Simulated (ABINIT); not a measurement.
Two runs on In2O3 (R-3c).

The structure is trigonal, space group R-3c (No. 167). Conventional cell: a = 5.487 Å, b = 5.487 Å, c = 14.510 Å, α = 90.00°, β = 90.00°, γ = 120.00°. Nearest to In lie 6 O at 2.12 to 2.26 Å. Nearest to O lie 4 In at 2.12 to 2.26 Å. Farther neighbours and most contacts between anions are not listed.

```
In O
1.0
     2.74350    1.58396    4.83667
    -2.74350    1.58396    4.83667
     0.00000   -3.16792    4.83667
In O
4 6
Direct
  0.35731 0.35731 0.35731
  0.14269 0.14269 0.14269
  0.64269 0.64269 0.64269
  0.85731 0.85731 0.85731
  0.54800 0.95200 0.25000
  0.25000 0.54800 0.95200
  0.95200 0.25000 0.54800
  0.45200 0.04800 0.75000
  0.75000 0.45200 0.04800
  0.04800 0.75000 0.45200
```

The cell and positions come from the Crystallography Open Database and are kept as given unless a step says otherwise. This is not the form that In2O3 usually takes at ambient conditions.

The first (ABINIT, G0W0 on LDA, norm-conserving files, 2×2×2 mesh, 132 bands, screening to 50.3 eV, Godby-Needs plasmon pole) moved the gap on the mesh from 1.23 eV to 2.42 eV.

Q: What gap does the second give (ABINIT, G0W0 on LDA, norm-conserving files, 2×2×2 mesh, 234 bands, screening to 90.6 eV, Godby-Needs plasmon pole)?

2.29 eV, that is −0.13 eV from the first. More bands and a higher cutoff deepen the correlation part, unequally for the two edges.

The 2×2×2 mesh is coarse for this cell, which bears on the long-range parts of exchange and screening.

The many-body steps are scalar-relativistic: spin-orbit coupling is not in them.

Measured cost of this study's runs, whether or not they are used above (ABINIT, LDA, In2O3, 10 atoms, cutoff 42 Ha), all on 4 MPI ranks of Arm Neoverse N1, shared host:

| run | k-mesh | bands | screening cutoff | frequencies | wall time |
| --- | --- | --- | --- | --- | --- |
| SCF | 4×4×4 | – | – | – | 4 min |
| states at fixed density | 2×2×2 | 701 | – | – | 21 min |
| screening | 2×2×2 | 132 | 1.9 Ha | plasmon pole | 2.3 min |
| G0W0 self-energy | 2×2×2 | 132 | 1.9 Ha | plasmon pole | 22 s |
| screening | 2×2×2 | 234 | 3.3 Ha | plasmon pole | 6.6 min |
| G0W0 self-energy | 2×2×2 | 234 | 3.3 Ha | plasmon pole | 53 s |

Each time is that of one step. Some steps read the files of earlier runs, which need not all be listed here.

[Paths, hosts, dates, memory and timing lines, banners, echoed tables and standing remarks are left out of the program output.]

[Logs are printed without paths, hosts, clocks, repeated set-up lines and the standing remarks that a program may print on its own settings, such as how far it seeks lower states.]

[Runs of the session that timed out or met a known fault of the program may be left out.]

[Hosts, paths, dates, database ids (printed as entryN), source tags and the programs' standing remarks are cut or masked in the printed files.]

[G0W0 gaps are taken among the corrected bands and points alone; a level outside them can change the order at an edge.]

[Where the unnamed code stands beside ABINIT at settings called matched, ABINIT's density can come from a denser mesh and the files from another edition; pairs whose starting gaps differed by over 0.03 eV were left out, so agreement reads better than it is.]
